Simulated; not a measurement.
# H_i (10-fold void) in C (Fd-3m), charge −1

How does the lattice of C (Fd-3m) respond to H_i (10-fold void) at charge −1, and which states lie at the filling edge? The model is a cell of 128 host atoms with 1 H put in.

Program: an electronic-structure code. Level of theory: plane-wave PAW DFT, PBEsol; relaxation and single points of a defect supercell at fixed charge in a uniform background. Results are calculated unless marked as measured.

**1. The starting structure**

The cell holds 129 atoms: 128 C and 1 H. Its edges and angles: a = 10.052 Å, b = 10.052 Å, c = 10.052 Å, α = 60.0°, β = 60.0°, γ = 60.0°. It derives from C (space group Fd-3m). Nearest the centre at fractional (0.188, 0.688, 0.688): H129 at 0.00 Å, C63 at 1.54 Å, C31 at 1.54 Å, C61 at 1.54 Å, C55 at 1.54 Å, C32 at 1.78 Å, C62 at 1.78 Å, C56 at 1.78 Å. The cell carries charge −1.

Known beforehand: the electronic dielectric constant, 5.87, and the static one, 5.87, from a response run on this crystal (DFPT, PBEsol) at that run's own cell.

The cell's shortest repeat is 10.1 Å.

**2. Relaxation, PBEsol**

Random displacements of about 0.05 Å break the site symmetry at the start, so that the relaxation can reach a distorted minimum if there is one. Forces are taken at one point at (¼, ¼, ¼). The cell holds 1 electron more than the neutral one, with a uniform background that keeps it neutral on the whole.

Contents of qm1.relax/input.yaml:

```yaml
crystal:
  lattice:
    - [0.0, 7.107606, 7.107606]
    - [7.107606, 0.0, 7.107606]
    - [7.107606, 7.107606, 0.0]
  atoms:
    - { symbol: C, position: [0.0, 0.0, 0.0] }
    - { symbol: C, position: [0.0625, 0.0625, 0.0625] }
[... 2 atom lines left out ...]
    - { symbol: C, position: [0.0, 0.0, 0.5] }
    - { symbol: C, position: [0.0625, 0.0625, 0.5625] }
    - { symbol: C, position: [0.0, 0.0, 0.75] }
[... 9 atom lines left out ...]
    - { symbol: C, position: [0.0, 0.5, 0.0] }
    - { symbol: C, position: [0.0625, 0.5625, 0.0625] }
[... 3 atom lines left out ...]
    - { symbol: C, position: [0.0625, 0.5625, 0.5625] }
    - { symbol: C, position: [0.0, 0.5, 0.75] }
    - { symbol: C, position: [0.0625, 0.5625, 0.8125] }
    - { symbol: C, position: [0.0, 0.75, 0.0] }
[... 3 atom lines left out ...]
    - { symbol: C, position: [0.0, 0.75, 0.5] }
    - { symbol: C, position: [0.0625, 0.8125, 0.5625] }
    - { symbol: C, position: [0.0, 0.75, 0.75] }
    - { symbol: C, position: [0.0625, 0.8125, 0.8125] }
[... 2 atom lines left out ...]
    - { symbol: C, position: [0.25, 0.0, 0.25] }
[... 1 atom line left out ...]
    - { symbol: C, position: [0.25, 0.0, 0.5] }
    - { symbol: C, position: [0.3125, 0.0625, 0.5625] }
    - { symbol: C, position: [0.25, 0.0, 0.75] }
[... 1 atom line left out ...]
    - { symbol: C, position: [0.25, 0.25, 0.0] }
[... 5 atom lines left out ...]
    - { symbol: C, position: [0.25, 0.25, 0.75] }
    - { symbol: C, position: [0.3125, 0.3125, 0.8125] }
    - { symbol: C, position: [0.25, 0.5, 0.0] }
[... 3 atom lines left out ...]
    - { symbol: C, position: [0.25, 0.5, 0.5] }
    - { symbol: C, position: [0.3125, 0.5625, 0.5625] }
    - { symbol: C, position: [0.25, 0.5, 0.75] }
    - { symbol: C, position: [0.3125, 0.5625, 0.8125] }
    - { symbol: C, position: [0.25, 0.75, 0.0] }
[... 1 atom line left out ...]
    - { symbol: C, position: [0.25, 0.75, 0.25] }
    - { symbol: C, position: [0.3125, 0.8125, 0.3125] }
    - { symbol: C, position: [0.25, 0.75, 0.5] }
    - { symbol: C, position: [0.3125, 0.8125, 0.5625] }
    - { symbol: C, position: [0.25, 0.75, 0.75] }
    - { symbol: C, position: [0.3125, 0.8125, 0.8125] }
[... 14 atom lines left out ...]
    - { symbol: C, position: [0.5, 0.25, 0.75] }
[... 5 atom lines left out ...]
    - { symbol: C, position: [0.5, 0.5, 0.5] }
    - { symbol: C, position: [0.5625, 0.5625, 0.5625] }
    - { symbol: C, position: [0.5, 0.5, 0.75] }
[... 3 atom lines left out ...]
    - { symbol: C, position: [0.5, 0.75, 0.25] }
[... 1 atom line left out ...]
    - { symbol: C, position: [0.5, 0.75, 0.5] }
[... 1 atom line left out ...]
    - { symbol: C, position: [0.5, 0.75, 0.75] }
[... 7 atom lines left out ...]
    - { symbol: C, position: [0.75, 0.0, 0.75] }
[... 10 atom lines left out ...]
    - { symbol: C, position: [0.8125, 0.5625, 0.0625] }
[... 6 atom lines left out ...]
    - { symbol: C, position: [0.75, 0.75, 0.0] }
[... 5 atom lines left out ...]
    - { symbol: C, position: [0.75, 0.75, 0.75] }
    - { symbol: C, position: [0.8125, 0.8125, 0.8125] }
    - { symbol: H, position: [0.1875, 0.6875, 0.6875] }
  host:
    repeats: [4, 4, 4]
    atoms:
      - { symbol: C, position: [0.0, 0.0, 0.0] }
      - { symbol: C, position: [0.25, 0.25, 0.25] }
total_charge: -1
basis:
  ecutwfc: 420
  xc_grid: 2
hamiltonian:
  xc: pbesol
kpoints:
  mp_grid: { grid: [1, 1, 1], shift: [0.25, 0.25, 0.25] }
scf:
  occupations: { method: fixed }
  max_iter: 80
output:
  forces: true
  charged_corrections:
    epsilon: 5.87
    static_epsilon: 5.87
    defect_position: [0.1875, 0.6875, 0.6875]
relax:
  f_tol: 0.02
  max_steps: 80
  random_displacement: { amplitude: 0.05, seed: 17 }
checkpoint:
  write: "../qm1.relax.run"
  compress: false
  write_wavefunctions: true
  write_every: 100000
```

On the command line:

```
dft run input.yaml --threads 8 --pin off --max-ram 22609MiB --backend cpu --events-out ev --progress --plain --runs-dir out
```

Numbers of over 12 decimals in the logs are rounded to 6 here.

What it wrote:

```text
[... repeated set-up lines and file paths are left out, and long positions are rounded to six places ...]
Engine: dft, aarch64-unknown-linux-gnu
Pseudopotentials: kind: paw
Pseudopotential: C, paw, valence charge 4, recommended cutoff 420 eV (normal), C.paw
Pseudopotential: H, paw, valence charge 1, recommended cutoff 420 eV (normal), H.paw
Functional definition: PBEsol
  exchange = pbesol_x
  correlation = pbesol_c
Crystal: 129 atoms, lattice volume = 718.125 Å³
Basis set: ecut = 420 eV, 14163 PW (Γ), exchange–correlation on 144×144×144 points (8 copies of the dense FFT grid, shifted against one another)
Bands: 386, of which v1, the nominal top of the filled ones, is band 257 counted from 1 (256 counted from 0)
Symmetry: 1 space group operations
k-points: 1
Non-local potential: C, projectors of the file, l = 0: 2, l = 1: 2, l = 2: 1
Non-local potential: H, projectors of the file, l = 0: 2, l = 1: 1
PAW form: soft (Blöchl's): semilocal exchange-correlation on the pseudo side does not see the compensation charge
PAW frozen core: C, regenerated for the run's functional, and the local potential with it (the file was generated under x = pbe(κ = 0.804, μ = 0.219515), c = pbe(β = 0.066725))
PAW one-centre angular grid: C, 110 points (default); XC on 64 Gauss nodes
PAW one-centre angular grid: H, 110 points (default); XC on 64 Gauss nodes
Initial density: superposition of atomic densities (neutral atoms scaled as one to the charged cell's electrons: chi_scale 0, normalization atom), corrected by the library's trained network
Initial wavefunctions: pseudopotential atomic-orbital guess
Functional: x = pbesol(κ = 0.804, μ = 0.123457), c = pbesol(β = 0.046)
SCF iter   1: F=—  HF=-31556.553554 eV  |F-HF|=—  |Δ(HF+E_count)|=         —  Δρ=2.06e-2  dr2=5.69e0  ethr=1.77e-3  ⟨swp⟩=5.0  Hψ=1306  notcnv=0  defer=122
preconditioner: auto → Resta (q_TF=auto, 2.580 Å⁻¹)  ε∞=4.4  [insulator: Δε(μ)=2.673 eV  Ē_g=17.084 eV  n_scr=180 (ndim 8)  ℏωp=31.4 eV  f_vac=0.000  ε∞_Penn≈4.4]
SCF iter   2: F=—  HF=-31555.271459 eV  |F-HF|=—  |Δ(HF+E_count)|=    1.28e0  Δρ=7.75e-3  dr2=4.93e-1  ethr=1.11e-3  ⟨swp⟩=3.0  Hψ=399  notcnv=0  defer=126
SCF iter   3: F=—  HF=-31555.135953 eV  |F-HF|=—  |Δ(HF+E_count)|=   1.36e-1  Δρ=2.14e-3  dr2=1.94e-2  ethr=9.59e-5  ⟨swp⟩=4.0  Hψ=652  notcnv=0  defer=127
SCF iter   4: F=—  HF=-31555.133374 eV  |F-HF|=—  |Δ(HF+E_count)|=   2.58e-3  Δρ=5.63e-4  dr2=1.93e-3  ethr=3.77e-6  ⟨swp⟩=3.0  Hψ=648  notcnv=0  defer=127
SCF iter   5: F=—  HF=-31555.132379 eV  |F-HF|=—  |Δ(HF+E_count)|=   9.96e-4  Δρ=1.11e-4  dr2=5.58e-5  ethr=3.75e-7  ⟨swp⟩=3.0  Hψ=441  notcnv=0  defer=123
SCF iter   6: F=-31555.132391 eV  HF=-31555.132392 eV  |F-HF|=1.78e-7  |Δ(HF+E_count)|=   1.30e-5  Δρ=3.09e-5  dr2=4.23e-6  ethr=1.95e-9  ⟨swp⟩=4.0  Hψ=950  notcnv=0
SCF 1 converged in 6 iterations: F = -31555.132391 eV  dr2 = 4.23e-6
  greatest PAW one-centre occupation: 0.657 electrons in one spin orbital (limit 2), on the C atom at site 55 (counted from 0), in its partial waves of l = 0
relax step   1: F+E_penalty+E_count = -31555.13239133 eV  Δ(F+E_penalty+E_count) = +0.000e0 eV  max|allowed force component| = 3.480e0 eV/Å  Δτ_max = 0.0000 Å  (6 SCF iters, dr2 threshold 1.00e-5 eV, accepted)
[... the SCF cycles and remarks between the steps are left out from here to the last step ...]
relax step   2: F+E_penalty+E_count = -31561.12856501 eV  Δ(F+E_penalty+E_count) = -5.996e0 eV  max|allowed force component| = 1.907e0 eV/Å  Δτ_max = 0.0660 Å  (5 SCF iters, dr2 threshold 1.00e-4 eV, accepted)
relax step   3: F+E_penalty+E_count = -31562.41947037 eV  Δ(F+E_penalty+E_count) = -1.291e0 eV  max|allowed force component| = 2.927e-1 eV/Å  Δτ_max = 0.0345 Å  (5 SCF iters, dr2 threshold 1.00e-4 eV, accepted)
relax step   4: F+E_penalty+E_count = -31562.45383807 eV  Δ(F+E_penalty+E_count) = -3.437e-2 eV  max|allowed force component| = 1.239e-1 eV/Å  Δτ_max = 0.0084 Å  (4 SCF iters, dr2 threshold 5.36e-6 eV, accepted)
relax step   5: F+E_penalty+E_count = -31562.45562970 eV  Δ(F+E_penalty+E_count) = -1.792e-3 eV  max|allowed force component| = 8.039e-2 eV/Å  Δτ_max = 0.0038 Å  (4 SCF iters, dr2 threshold 9.59e-7 eV, accepted)
relax step   6: F+E_penalty+E_count = -31562.45724183 eV  Δ(F+E_penalty+E_count) = -1.612e-3 eV  max|allowed force component| = 6.499e-2 eV/Å  Δτ_max = 0.0095 Å  (4 SCF iters, dr2 threshold 1.16e-6 eV, accepted)
relax step   7: F+E_penalty+E_count = -31562.45864798 eV  Δ(F+E_penalty+E_count) = -1.406e-3 eV  max|allowed force component| = 3.619e-2 eV/Å  Δτ_max = 0.0106 Å  (4 SCF iters, dr2 threshold 1.78e-6 eV, accepted)
relax step   8: F+E_penalty+E_count = -31562.45894236 eV  Δ(F+E_penalty+E_count) = -2.944e-4 eV  max|allowed force component| = 1.251e-2 eV/Å  Δτ_max = 0.0046 Å  (4 SCF iters, dr2 threshold 4.06e-7 eV, accepted)
iter 1 solved again at ethr=2.65e-11 eV; its pass at ethr=3.10e-3 eV (dr2=1.36e-7 eV) is discarded
SCF iter   1: F=—  HF=-31562.458929 eV  |F-HF|=—  |Δ(HF+E_count)|=         —  Δρ=5.20e-6  dr2=1.36e-7  ethr=2.65e-11  ⟨swp⟩=1.0  Hψ=864  notcnv=0  defer=120
SCF iter   2: F=-31562.458942 eV  HF=-31562.458942 eV  |F-HF|=9.18e-9  |Δ(HF+E_count)|=   1.33e-5  Δρ=2.96e-6  dr2=4.39e-8  ethr=1.95e-11  ⟨swp⟩=2.0  Hψ=913  notcnv=0
SCF 9 converged in 2 iterations: F = -31562.458942 eV  dr2 = 4.39e-8
relax step   9: F+E_penalty+E_count = -31562.45894238 eV  Δ(F+E_penalty+E_count) = -2.089e-8 eV  max|allowed force component| = 1.251e-2 eV/Å  Δτ_max = 0.0000 Å  (2 SCF iters, accepted)
NSCF: frozen V_eff on 1 k-points
the band table was solved once a step of the walk had ended and its energy, with any forces and stress, was formed, with the checks that follow a solve (1899 applications of the Hamiltonian). They found nothing against the state; [...]
SCF converged after 2 iterations
Free energy (F): -31562.458942 eV
Harris-Foulkes:  -31562.458942 eV  (|F-HF|=9.18e-9)
Internal energy: -31562.458942 eV  (E = F + TS)
E sigma→0 (E₀):  -31562.458942 eV
Fermi energy:    16.458864 eV
--- Per-component energies (eV) ---
  E_band       = 2303.276679
  E_kinetic    = 11892.680639
  E_local      = -7748.717826  (includes V_loc(G=0)·N_el)
  E_nonlocal   = 3430.660535
  E_hartree    = 1682.456716
  E_xc         = -6228.463205
  E_vxc        = -7757.970840  (∫ρ·V_xc dr)
  E_paw        = -12210.791214  (= ΣΔE_a)
  E_vpaw       = -878.288968  (= ΣTr[D̂ρ^β])
  E_aug_tail   = -0.000278  (compensation charges beyond the density's cutoff)
  E_ewald      = -22382.985174
  E_core_change = 2.700865  (= ΣΔE_core)
  E_smearing   = -0.000000  (= −TS)
  E_closure    = -0.000000  (closes the sum)
  E_deformation_potential = -21.845256  (in the stress; not in F)
  Σ components = -31562.458942   (vs F -31562.458942, Δ=0.00e0)
--- Forces (eV/Å), atoms counted from 1 ---
  atom   1  C      0.00086156     0.00020084    -0.00015459
  atom   2  C      0.00175116    -0.00044225     0.00173631
  [... 21 atoms left out ...]
  atom  24  C      0.00347868     0.00356339     0.00651776
  [... 5 atoms left out ...]
  atom  30  C      0.00110536    -0.00282835    -0.00013484
  atom  31  C      0.00862732    -0.00079683    -0.01251117
  atom  32  C     -0.00218175     0.00608650    -0.00418178
  [... 22 atoms left out ...]
  atom  55  C      0.00362357     0.00535813    -0.00744073
  atom  56  C      0.00390430     0.00027182    -0.00249546
  [... 4 atoms left out ...]
  atom  61  C     -0.00043999     0.00189262    -0.00291592
  atom  62  C     -0.00040259     0.00419970     0.00597732
  atom  63  C      0.00103502     0.00213935    -0.00611714
  [... 65 atoms left out ...]
  atom 129  H      0.00048340     0.01180129    -0.00706794
  max |Σ_I F_I| component: 8.61e-5 eV/Å
--- Charged-cell corrections in eV (Makov–Payne, q = -1.000 e, ε = 5.870) ---
  F (periodic)     = -31562.458942  (uncorrected; the corrections below are reported, never added to it)
  E_corr1          = +0.395600  (monopole, q²α_M/2εL)
  F Makov-Payne    = -31562.063342  (F + E_corr1; no measured alignment; for a localised charge, not one spread in a band: unchecked)
  no potential alignment in this run, which stands beside a crystal: run the host's input off dft write-host-input, and read the two finished runs by dft place-levels (neither reads a slab, a wire or a sheet, whose cell leaves a vacuum)
--- Band table (eV) ---
  k-point 0: bands = ["-8.0836", "-7.2127", "-6.6665", "-6.6285", [... 378 left out ...] "24.4921", "24.4981", "24.4985", "24.5035"]
--- Relaxed structure (9 steps of the walk, 9 accepted, 0 SCFs on fresh bases) ---
  F+E_penalty+E_count = -31562.45894238 eV   max|allowed force component| = 1.251e-2 eV/Å
  atoms:
    - { symbol: C, position: [0.000130, 0.000244, -0.000389] }
    - { symbol: C, position: [0.062559, 0.062830, 0.062210] }
    [... 21 atoms left out ...]
    - { symbol: C, position: [0.060792, 0.560910, 0.814288] }
    [... 5 atoms left out ...]
    - { symbol: C, position: [0.060807, 0.814936, 0.560263] }
    - { symbol: C, position: [0.004856, 0.748706, 0.748020] }
    - { symbol: C, position: [0.060864, 0.814675, 0.813996] }
    [... 22 atoms left out ...]
    - { symbol: C, position: [0.248632, 0.504627, 0.748175] }
    - { symbol: C, position: [0.314398, 0.561076, 0.813972] }
    [... 4 atoms left out ...]
    - { symbol: C, position: [0.248633, 0.748868, 0.503929] }
    - { symbol: C, position: [0.314381, 0.814629, 0.560426] }
    - { symbol: C, position: [0.249364, 0.749594, 0.748918] }
    [... 65 atoms left out ...]
    - { symbol: H, position: [0.186339, 0.687027, 0.686206] }
```

Wall time 2.2 min (8 threads of Arm Neoverse V2, shared host); peak memory 1.9 GiB.

Relaxation path:

| step | energy less that of the first step (eV) | largest force component (eV/Å) |
| --- | --- | --- |
| 1 | 0.0000 | 3.4795 |
| 2 | -5.9962 | 1.9071 |
| 3 | -7.2871 | 0.2927 |
| 4 | -7.3214 | 0.1239 |
| 5 | -7.3232 | 0.0804 |
| 6 | -7.3249 | 0.0650 |
| 7 | -7.3263 | 0.0362 |
| 8 | -7.3266 | 0.0125 |
| 9 | -7.3266 | 0.0125 |

The atoms that moved most (Å, from the sites as typed, ahead of the random displacement, the mean shift of all atoms taken out):

| atom | dx | dy | dz | length |
| --- | --- | --- | --- | --- |
| C31 | -0.023 | 0.022 | 0.023 | 0.039 |
| C55 | 0.020 | -0.021 | 0.021 | 0.036 |
| C61 | 0.020 | 0.020 | -0.020 | 0.035 |
| C128 | 0.020 | -0.014 | -0.013 | 0.028 |
| C48 | -0.013 | 0.020 | -0.013 | 0.027 |
| C60 | -0.013 | -0.013 | 0.020 | 0.027 |
| C32 | 0.027 | 0.001 | 0.001 | 0.027 |
| C30 | 0.002 | -0.026 | 0.003 | 0.026 |

The largest force component ends at 0.0125 eV/Å, within the tolerance of 0.02 eV/Å. The energy fell by 7.33 eV, counted from the randomly displaced start.

Neighbours of H129 at the end:

| atom | distance (Å) |
| --- | --- |
| C31 | 1.490 |
| C61 | 1.496 |
| C55 | 1.497 |
| C63 | 1.545 |
| C30 | 1.788 |
| C24 | 1.789 |
| C54 | 1.790 |
| C32 | 1.816 |
| C62 | 1.817 |
| C56 | 1.818 |

(Continued in part 2 of 2.)

[Logs are printed without paths, hosts, clocks, repeated set-up lines and the standing remarks that a program may print on its own settings, such as how far it seeks lower states.]

[Hosts, paths, dates, database ids (printed as entryN), source tags and the programs' standing remarks are cut or masked in the printed files.]

[A defect's name tells the site on which it was built; relaxed atoms can leave that site.]

[For some hosts the program warned that the k-mesh of the response run may be too coarse for force constants and the static dielectric constant; such warnings are not shown here.]
